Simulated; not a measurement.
**How CoO absorbs and reflects light**

What colour and refractive index does CoO have at this level of theory?

Program: an electronic-structure code. Level of theory: DFT, PBE, plane-wave PAW, default files, scalar-relativistic, independent-particle optical response without local fields. Results are calculated unless marked as measured.

### Step 1. The structure

Symmetry: I4/mmm, No. 139, tetragonal system. Conventional cell: a = 3.016 Å, b = 3.016 Å, c = 4.214 Å, α = 90.00°, β = 90.00°, γ = 90.00°. Nearest to Co lie 6 O at 2.11 to 2.13 Å. Nearest to O lie 6 Co at 2.11 to 2.13 Å. Farther neighbours and most contacts between anions are not listed.

### Step 2. Spectrum

With the density converged, the vertical transitions are summed over the zone.

File input.yaml:

```yaml
crystal:
  lattice:
    - [-1.508, 1.508, 2.1072475377]
    - [1.508, -1.508, 2.1072475377]
    - [1.508, 1.508, -2.1072475377]
  atoms:
    - { symbol: Co, position: [0.0, 0.0, 0.0], spin: 2.0 }
    - { symbol: O, position: [0.5, 0.5, 0.0] }
magnetization:
  spin_polarized: true
kpoints:
  mp_grid: { grid: [10, 10, 10] }
scf:
  occupations: { method: fermi_dirac, width: 0.05 }
hamiltonian:
  xc: pbe
  pseudopotentials: { kind: paw }
output:
  optics:
    e_range: [0, 20]
    de: 0.05
    sigma: 0.1
    nscf_kmesh: { grid: [12, 12, 12] }
    bands: { spectra_wanted_up_to: 20 }
```

Launch:

```
dft run input.yaml --threads 4 --pin off --max-ram 8192MiB --backend cpu --events-out ev --progress --plain --runs-dir out
```

Numbers of over 12 decimals in the logs are rounded to 6 here.

The program printed:

```text
Engine: dft, x86_64-unknown-linux-gnu
Pseudopotentials: kind: paw
Pseudopotential: Co, paw, valence charge 17, recommended cutoff 420 eV (normal), Co.paw
Pseudopotential: O, paw, valence charge 6, recommended cutoff 420 eV (normal), O.paw
Functional definition: PBE
  parameter kappa = 0.804
  parameter beta = 0.066725
  exchange = pbe_x(kappa = kappa, mu = beta*pi^2/3)
  correlation = pbe_c(beta = beta)
Crystal: 2 atoms, lattice volume = 19.168 Å³
Basis set: ecut = 420 eV, 339 PW (Γ)
Bands: 17, of which v1, the nominal top of the filled ones, is band 12 counted from 1 (11 counted from 0)
Symmetry: 16 space group operations
Space group: I4/mmm (ITA 139), of the structure as read, at distance tolerance 2.7e-5 Å
Magnetic group: BNS 139.531 (UNI 1191), of the structure as read, at distance tolerance 2.7e-5 Å
k-points: 102 of 1000
Non-local potential: Co, projectors of the file, l = 0: 3, l = 1: 2, l = 2: 3, l = 3: 1
Non-local potential: O, projectors of the file, l = 0: 2, l = 1: 2, l = 2: 1
PAW form: soft (Blöchl's): semilocal exchange-correlation on the pseudo side does not see the compensation charge
PAW one-centre angular grid: Co, 590 points (default); XC on 64 Gauss nodes
PAW one-centre angular grid: O, 110 points (default); XC on 64 Gauss nodes
Initial density: superposition of atomic densities (chi_scale 0.1, normalization cell, long waves kept (reshape's long-wave potential 0.00 eV rms))
Starting moments: Σ|m| = 2 μB on 1 of 2 sites
Initial wavefunctions: pseudopotential atomic-orbital guess
Functional: x = pbe(κ = 0.804, μ = 0.219515), c = pbe(β = 0.066725)
SCF iter   1: F=—  HF=-5691.095675 eV  |F-HF|=—  |Δ(HF+E_count)|=         —  Δρ=1.11e-1 (↑1.11e-1 ↓1.04e-1)  dr2=6.20e0  dr2_m=1.01e-1  M=2.024 μB ∫|m|=2.024 μB  β_m=0.30  ethr=3.10e-3  ⟨swp⟩=5.6  Hψ=15188  notcnv=0
Mixer restart at iter 1: flushing history
preconditioner: auto → none  [metal: Δε(μ)=0.004 eV  Ē_g=13.114 eV  σ=0.050 eV  W_gap=0.02  n_scr=8 (ndim 8)  ℏωp=32.8 eV  f_vac=0.000  D(μ)=5.10/eV (n_scr^D=112)  sad-step TF]
SCF iter   2: F=—  HF=-5691.846691 eV  |F-HF|=—  |Δ(HF+E_count)|=   7.51e-1  Δρ=9.02e-2 (↑9.02e-2 ↓6.77e-2)  dr2=5.29e-1  dr2_m=9.44e-1  M=2.661 μB ∫|m|=2.662 μB  β_m=0.36  ethr=3.10e-3  ⟨swp⟩=3.0  Hψ=8763  notcnv=0  defer=45
SCF iter   3: F=—  HF=-5692.144153 eV  |F-HF|=—  |Δ(HF+E_count)|=   2.97e-1  Δρ=9.07e-2 (↑6.63e-2 ↓9.07e-2)  dr2=1.77e-1  dr2_m=1.00e0  M=2.952 μB ∫|m|=2.955 μB  β_m=0.28  ethr=2.30e-3  ⟨swp⟩=2.0  Hψ=6039  notcnv=0  defer=59
SCF iter   4: F=—  HF=-5691.837375 eV  |F-HF|=—  |Δ(HF+E_count)|=         —  Δρ=3.13e-2 (↑3.12e-2 ↓3.13e-2)  dr2=2.50e-1  dr2_m=9.57e-2  M=2.688 μB ∫|m|=2.692 μB  β_m=0.68  ethr=7.70e-4  ⟨swp⟩=2.2  Hψ=6940  notcnv=0  defer=67
Mixer restart at iter 4: flushing history
SCF iter   5: F=—  HF=-5692.077592 eV  |F-HF|=—  |Δ(HF+E_count)|=   2.40e-1  Δρ=6.04e-2 (↑2.95e-2 ↓6.04e-2)  dr2=5.68e-1  dr2_m=2.05e-1  M=2.965 μB ∫|m|=2.975 μB  β_m=0.42  ethr=7.70e-4  ⟨swp⟩=3.0  Hψ=7828  notcnv=0  defer=67  recentre
SCF iter   6: F=—  HF=-5692.022432 eV  |F-HF|=—  |Δ(HF+E_count)|=   5.52e-2  Δρ=2.36e-2 (↑2.36e-2 ↓1.62e-2)  dr2=5.85e-2  dr2_m=5.24e-2  M=2.804 μB ∫|m|=2.812 μB  β_m=0.32  ethr=7.70e-4  ⟨swp⟩=3.5  Hψ=8388  notcnv=0  defer=77
SCF iter   7: F=—  HF=-5692.103811 eV  |F-HF|=—  |Δ(HF+E_count)|=   8.14e-2  Δρ=1.40e-2 (↑6.31e-3 ↓1.40e-2)  dr2=5.07e-3  dr2_m=1.68e-2  M=2.884 μB ∫|m|=2.895 μB  β_m=0.47  ethr=2.54e-4  ⟨swp⟩=2.7  Hψ=7559  notcnv=0  defer=78
SCF iter   8: F=—  HF=-5692.115415 eV  |F-HF|=—  |Δ(HF+E_count)|=   1.16e-2  Δρ=2.34e-3 (↑2.02e-3 ↓2.34e-3)  dr2=3.94e-4  dr2_m=5.30e-4  M=2.908 μB ∫|m|=2.923 μB  β_m=0.59  ethr=2.20e-5  ⟨swp⟩=2.0  Hψ=6329  notcnv=0  defer=78
SCF iter   9: F=—  HF=-5692.116694 eV  |F-HF|=—  |Δ(HF+E_count)|=   1.28e-3  Δρ=1.45e-3 (↑1.31e-3 ↓1.45e-3)  dr2=8.06e-5  dr2_m=3.13e-4  M=2.908 μB ∫|m|=2.922 μB  β_m=0.74  ethr=1.71e-6  ⟨swp⟩=2.0  Hψ=5211  notcnv=0  defer=78
SCF iter  10: F=—  HF=-5692.116770 eV  |F-HF|=—  |Δ(HF+E_count)|=   7.57e-5  Δρ=4.42e-4 (↑3.52e-4 ↓4.42e-4)  dr2=4.12e-6  dr2_m=2.38e-5  M=2.909 μB ∫|m|=2.924 μB  β_m=0.87  ethr=3.51e-7  ⟨swp⟩=2.0  Hψ=4873  notcnv=0  defer=78
SCF iter  11: F=—  HF=-5692.116781 eV  |F-HF|=—  |Δ(HF+E_count)|=   1.12e-5  Δρ=1.91e-4 (↑5.12e-5 ↓1.91e-4)  dr2=1.37e-6  dr2_m=1.95e-6  M=2.911 μB ∫|m|=2.925 μB  β_m=0.94  ethr=1.79e-8  ⟨swp⟩=2.0  Hψ=5839  notcnv=0  defer=78
SCF iter  12: F=—  HF=-5692.116785 eV  |F-HF|=—  |Δ(HF+E_count)|=   4.74e-6  Δρ=2.47e-4 (↑2.11e-4 ↓2.47e-4)  dr2=7.36e-7  dr2_m=9.07e-6  M=2.911 μB ∫|m|=2.926 μB  β_m=0.97  ethr=5.95e-9  ⟨swp⟩=2.0  Hψ=5867  notcnv=0  defer=78  recentre
SCF iter  13: F=—  HF=-5692.116785 eV  |F-HF|=—  |Δ(HF+E_count)|=   8.54e-7  Δρ=6.13e-5 (↑8.67e-6 ↓6.13e-5)  dr2=1.28e-7  dr2_m=1.92e-7  M=2.911 μB ∫|m|=2.925 μB  β_m=0.98  ethr=3.20e-9  ⟨swp⟩=2.0  Hψ=5830  notcnv=0  defer=78
SCF iter  14: F=—  HF=-5692.116785 eV  |F-HF|=—  |Δ(HF+E_count)|=   3.94e-7  Δρ=2.28e-6 (↑1.01e-6 ↓2.28e-6)  dr2=1.97e-10  dr2_m=3.42e-10  M=2.911 μB ∫|m|=2.926 μB  β_m=0.93  ethr=5.57e-10  ⟨swp⟩=2.0  Hψ=5851  notcnv=0  defer=78
SCF iter  15: F=—  HF=-5692.116785 eV  |F-HF|=—  |Δ(HF+E_count)|=   1.18e-9  Δρ=1.10e-6 (↑1.65e-7 ↓1.10e-6)  dr2=4.50e-11  dr2_m=6.21e-11  M=2.911 μB ∫|m|=2.926 μB  β_m=0.96  ethr=1.00e-12  ⟨swp⟩=2.0  Hψ=5943  notcnv=0  defer=78
SCF iter  16: F=—  HF=-5692.116785 eV  |F-HF|=—  |Δ(HF+E_count)|=  9.64e-11  Δρ=1.97e-7 (↑1.17e-7 ↓1.97e-7)  dr2=5.57e-12  dr2_m=1.67e-12  M=2.911 μB ∫|m|=2.926 μB  β_m=0.81  ethr=1.00e-12  ⟨swp⟩=2.3  Hψ=5906  notcnv=0  defer=78
SCF iter  17: F=-5692.116785 eV  HF=-5692.116785 eV  |F-HF|=0.00e0  |Δ(HF+E_count)|=  1.82e-12  Δρ=1.50e-7 (↑2.11e-8 ↓1.50e-7)  dr2=9.40e-13  dr2_m=9.89e-13  M=2.911 μB ∫|m|=2.926 μB  ethr=1.00e-12  ⟨swp⟩=2.6  Hψ=9211  notcnv=0
SCF 1 converged in 17 iterations: F = -5692.116785 eV  dr2 = 9.40e-13
  greatest PAW one-centre occupation: 1.004 electrons in one spin orbital (limit 2), on the Co atom at site 0 (counted from 0), in its partial waves of l = 1
NSCF: frozen V_eff on 163 k-points
output.optics: what the bands over the 27 summed would add to eps1, eps2 and the energy-loss function is held between a lower and an upper bound (6 Lanczos steps). eps1, eps2 and their loss function (loss_summed_bands) are given on every row as the summed bands alone make them. Along an axis, on a row where the two bounds hold the loss function to about 1 % of the greater of itself and 0.5 % of |1/eps|, its cell (loss_completed) is given, with the completed eps1 and eps2 that it is formed of (a cell that is left empty reads nan in the table and null in the record). The two bounds hold it so along every axis on all 400 rows up to 20.000 eV. [rest of the remark cut]
SCF converged after 17 iterations
Magnetization: 2.9107 μB (12.9553 up, 10.0447 down)
Absolute magnetization: 2.9255 μB (∫|ρ↑−ρ↓|, with the PAW one-centre terms)
Spin contamination: 0.0082 ħ² per cell (⟨S²⟩ above its minimum at these occupations)
Per-site moments (μB) at R_I (Å): [(2.471978, 0.869240), (0.314165, 0.869240)]
Free energy (F): -5692.116785 eV
Harris-Foulkes:  -5692.116785 eV  (|F-HF|=0.00e0)
Internal energy: -5692.083270 eV  (E = F + TS)
E sigma→0 (E₀):  -5692.100028 eV
Entropy (-TS):   -0.033515 eV (-16.757 meV/atom)
Fermi energy:    14.055880 eV
--- Per-component energies (eV) ---
  E_band       = -301.994280
  E_kinetic    = 617.800808
  E_local      = -3421.764310  (includes V_loc(G=0)·N_el)
  E_nonlocal   = 514.274072
  E_hartree    = 1405.303434
  E_xc         = -228.712609
  E_vxc        = -293.937320  (∫ρ·V_xc dr)
  E_paw        = -1676.995711  (= ΣΔE_a)
  E_vpaw       = -528.976861  (= ΣTr[D̂ρ^β])
  E_aug_tail   = 0.002475  (compensation charges beyond the density's cutoff)
  E_ewald      = -2901.991429
  E_smearing   = -0.033515  (= −TS)
  E_closure    = 0.000000  (closes the sum)
  Σ components = -5692.116785   (vs F -5692.116785, Δ=0.00e0)
--- Band table (eV; the first three rows and the last of 204) ---
  k-point 0 ↑: bands = [... 8 lower, 10.8570, 10.8570, 10.9126, 10.9126, 11.0473, 15.0042, 30.8046, 32.1051, ... 1 higher]
  k-point 1 ↑: bands = [... 8 lower, 10.7964, 10.8277, 11.4926, 11.5902, 11.8472, 15.9483, 29.0983, 31.1291, ... 1 higher]
  k-point 2 ↑: bands = [... 8 lower, 10.6084, 10.8824, 11.9480, 12.0447, 12.2183, 17.8863, 27.5237, 28.1885, ... 1 higher]
  k-point 101 ↓: bands = [... 8 lower, 11.7709, 14.2019, 14.2019, 14.6570, 15.0600, 20.7413, 24.3934, 26.2607, ... 1 higher]
```

Run time: 2.7 min. Hardware: 4 threads of Intel Xeon at 2.50GHz (Skylake/Cascade Lake), shared host; peak memory 1.5 GiB; 6.6 min of CPU time.

In the SCF lines HF is the Harris–Foulkes energy and dr2 the Hartree energy of the density residual, in eV; the loop may stop once dr2 is under the threshold and the program's other checks hold. Hψ counts applications of the Hamiltonian.

Numbers from this step:

* magnetization: 2.911 μB
* absolute magnetization: 2.926 μB
* site moments: 2.472, 0.3142 μB
* main peak of the optical conductivity above 1 eV, first axis: 16.31 eV
* Drude plasma energy, first axis: 2.773 eV
* bands summed: 27
* spectra valid up to: 34.48 eV
* program's estimate of the k-sum error in Im epsilon: 0.07 %
* electrons in the f-sum: 10.19

The Im ε has structure finer than the step of the table below, so its rows give means over 0.5 eV, whole bins alone (the curve runs from 0.3 to 20 eV). Peaks (eV: height): E ∥ x or y 5.10: 7.03, 11.70: 4.10, 16.30: 4.39; E ∥ z 0.95: 10.2, 5.15: 7.06, 6.65: 5.77, 11.80: 4.42, 16.25: 4.21.

The Im ε by photon energy; means over each step:

```
photon energy (eV)  E ∥ x or y  E ∥ z
               1.0        8.07   7.85
               1.5        2.88   2.98
               2.0        2.11   2.08
               2.5        1.17   1.12
               3.0        1.43   1.28
               3.5        1.62   1.42
               4.0        3.92   3.71
               4.5        5.81   6.00
               5.0        6.70   6.77
               5.5        6.28   6.42
               6.0        4.93   4.99
               6.5        4.96   5.15
               7.0        3.76   3.70
               7.5        3.10   3.17
               8.0        2.50   2.50
               8.5        2.39   2.44
               9.0        1.96   2.01
               9.5        1.69   1.71
              10.0        2.22   2.17
              10.5        2.52   2.41
              11.0        3.24   3.17
              11.5        3.81   3.82
              12.0        3.84   3.84
              12.5        3.18   3.12
              13.0        2.80   2.77
              13.5        2.56   2.60
              14.0        2.33   2.41
              14.5        2.90   2.87
              15.0        3.26   3.26
              15.5        2.64   2.62
              16.0        3.17   3.30
              16.5        3.58   3.42
              17.0        2.33   2.28
              17.5        1.84   1.79
              18.0        1.34   1.30
              18.5        1.14   1.10
              19.0        1.09   1.04
              19.5        1.20   1.21
```

Table of Re ε by photon energy:

```
photon energy (eV)  E ∥ x or y    E ∥ z
               0.5       -40.0    -52.3
               1.0       -9.97    -10.6
               1.5      -0.753    -2.00
               2.0        1.54    0.881
               2.5        3.10     2.63
               3.0        4.85     4.52
               3.5        6.22     6.07
               4.0        7.37     7.56
               4.5        6.08     6.23
               5.0        4.67     4.57
               5.5        2.34     2.30
               6.0        1.54     1.45
               6.5        2.04     2.09
               7.0     -0.0386  -0.0667
               7.5        1.32     1.16
               8.0        1.07     1.05
               8.5        1.52     1.45
               9.0        1.30     1.25
               9.5        2.17     2.01
              10.0        2.87     2.71
              10.5        2.76     2.73
              11.0        2.82     2.79
              11.5        2.27     2.33
              12.0        1.19     1.12
              12.5       0.741    0.779
              13.0       0.856    0.876
              13.5       0.821    0.874
              14.0        1.22     1.16
              14.5        1.61     1.53
              15.0       0.752    0.625
              15.5       0.430    0.459
              16.0        1.34     1.38
              16.5      -0.911   -0.965
              17.0      -0.886   -0.865
              17.5      -0.719   -0.727
              18.0      -0.561   -0.531
              18.5      -0.113   -0.119
              19.0      0.0537   0.0741
              19.5       0.241    0.296
              20.0      0.0280   0.0686
```

The reflectivity at normal incidence by photon energy; read off at these points:

```
photon energy (eV)  E ∥ x or y (%)  E ∥ z (%)
              0.50            87.9       90.8
              1.00            69.6       69.9
              1.50            30.7       44.1
              2.00            11.3       13.1
              2.50            9.32       7.56
              3.00            15.7       14.6
              3.50            19.2       18.6
              4.00            25.1       24.9
              4.50            27.6       28.3
              5.00            29.3       29.1
              5.10            29.8       29.8
              5.50            29.0       29.5
              6.00            25.2       25.4
              6.50            24.7       25.3
              6.70            28.5       30.5
              6.90            29.0       29.6
              7.00            26.5       26.1
              7.50            17.6       19.1
              8.00            14.4       14.6
              8.50            13.1       13.5
              9.00            10.2       10.4
              9.50            8.45       8.24
             10.00            12.5       12.2
             10.50            13.2       12.8
             11.00            16.8       16.5
             11.50            19.2       19.1
             12.00            22.0       21.1
             12.50            20.1       19.6
             13.00            17.7       17.4
             13.50            16.5       16.6
             14.00            13.0       13.9
             14.50            16.2       15.3
             15.00            21.1       21.3
             15.15            21.7       21.4
             15.50            18.7       18.4
             16.00            17.0       17.7
             16.50            33.0       33.3
             17.00            32.2       32.0
             17.50            30.4       30.7
             18.00            29.6       29.1
             18.50            19.8       20.0
             19.00            16.0       15.5
             19.50            12.9       12.1
             20.00            17.4       16.9
```

Values under 1 per cm are given as 1. Absorption coefficient against photon energy:

```
photon energy (eV)  E ∥ x or y (1/cm)  E ∥ z (1/cm)
              1.00              3.5e5         3.6e5
              2.00              1.5e5         1.7e5
              3.00              1.2e5         1.1e5
              4.00              2.9e5         2.6e5
              5.00              6.9e5         6.8e5
              6.00              8.1e5         8.2e5
              7.00              9.5e5         9.4e5
              8.00              7.2e5         7.2e5
              9.00              6.4e5         6.5e5
             10.00              6.3e5         6.4e5
             11.00              9.6e5         9.4e5
             12.00              1.5e6         1.4e6
             13.00              1.3e6         1.3e6
             14.00              1.2e6         1.2e6
             15.00              1.8e6         1.8e6
             16.00              1.6e6         1.6e6
             17.00              2.2e6         2.2e6
             18.00              1.8e6         1.8e6
             19.00              1.4e6         1.3e6
             20.00              1.7e6         1.7e6
```

Table of loss function −Im 1/ε at q → 0 by energy loss; read off at these points:

```
energy loss (eV)  E ∥ x or y    E ∥ z
            0.50     0.00965  0.00643
            1.00      0.0497   0.0470
            1.50       0.321    0.232
            1.70       0.362    0.361
            1.90       0.338    0.417
            2.00       0.310    0.407
            2.50       0.108    0.136
            3.00      0.0647   0.0687
            3.50      0.0380   0.0353
            4.00      0.0566   0.0518
            4.50      0.0823   0.0803
            5.00      0.0994    0.101
            5.50       0.139    0.138
            6.00       0.187    0.189
            6.50       0.172    0.167
            7.00       0.280    0.292
            7.50       0.273    0.271
            8.00       0.346    0.346
            8.50       0.297    0.302
            9.00       0.360    0.367
            9.50       0.220    0.242
           10.00       0.169    0.181
           10.50       0.179    0.182
           11.00       0.176    0.178
           11.50       0.195    0.193
           12.00       0.235    0.249
           12.50       0.301    0.304
           13.00       0.325    0.328
           13.50       0.352    0.342
           13.75       0.366    0.354
           14.00       0.341    0.340
           14.50        0.26    0.275
           15.00       0.283    0.293
           15.50       0.381    0.383
           16.00       0.277    0.266
           16.50       0.269    0.276
           17.00       0.379    0.386
           17.50       0.462    0.474
           18.00       0.638    0.661
           18.50       0.886    0.924
           19.00       0.940    0.974
           19.50       0.816    0.789
           20.00       0.706    0.687
```

Optical constants at common wavelengths, from n + ik = √ε:

```
wavelength (nm)  n xy   k xy  R (%) xy  1/α xy   n z    k z  R (%) z   1/α z
           1064  0.80  2.669      69.0   32 nm  0.85  2.992     72.6   28 nm
            532  1.68  0.444       9.0   95 nm  1.53  0.480      7.8   88 nm
            450  2.14  0.217      13.6  165 nm  2.03  0.205     12.0  175 nm
            365  2.44  0.295      18.1   99 nm  2.40  0.258     17.4  113 nm
            308  2.81  0.729      25.3   34 nm  2.83  0.671     25.2   37 nm
            248  2.55  1.354      29.3   15 nm  2.53  1.347     29.1   15 nm
            193  1.90  1.244      23.7   12 nm  1.92  1.262     24.1   12 nm
```

In reflection the computed colour is violet: x = 0.314, y = 0.284, luminous reflectivity 9 %.

### Step 3. Results

* main peak of the optical conductivity above 1 eV, first axis: 16.3 eV
* Drude plasma energy, first axis: 2.77 eV

At this level (PBE, independent particles) CoO is a metal with a Drude plasma energy of 2.8 eV along x, 2.8 eV along y and 3.1 eV along z; it reflects 9 % at 550 nm for E ∥ x. Along x the bare Drude plasma energy is 2.8 eV; Re ε first rises through zero at 1.62 eV, far lower, because interband transitions screen the carriers. Im ε is 2.8 there, so the loss peak at that energy is weak. In reflection the computed colour is violet: x = 0.314, y = 0.284, luminous reflectivity 9 %. In the base run ε includes the program's bounded estimate of what the bands above those summed add. The carriers' part of the response depends strongly on the k-mesh. The magnetic state comes from one start and need not be the lowest. The Fermi-Dirac width of 0.05 eV acts as an electron temperature of 580 K in the carriers' term.

[Logs are printed without paths, hosts, clocks, repeated set-up lines and the standing remarks that a program may print on its own settings, such as how far it seeks lower states.]

[Hosts, paths, dates, database ids (printed as entryN), source tags and the programs' standing remarks are cut or masked in the printed files.]
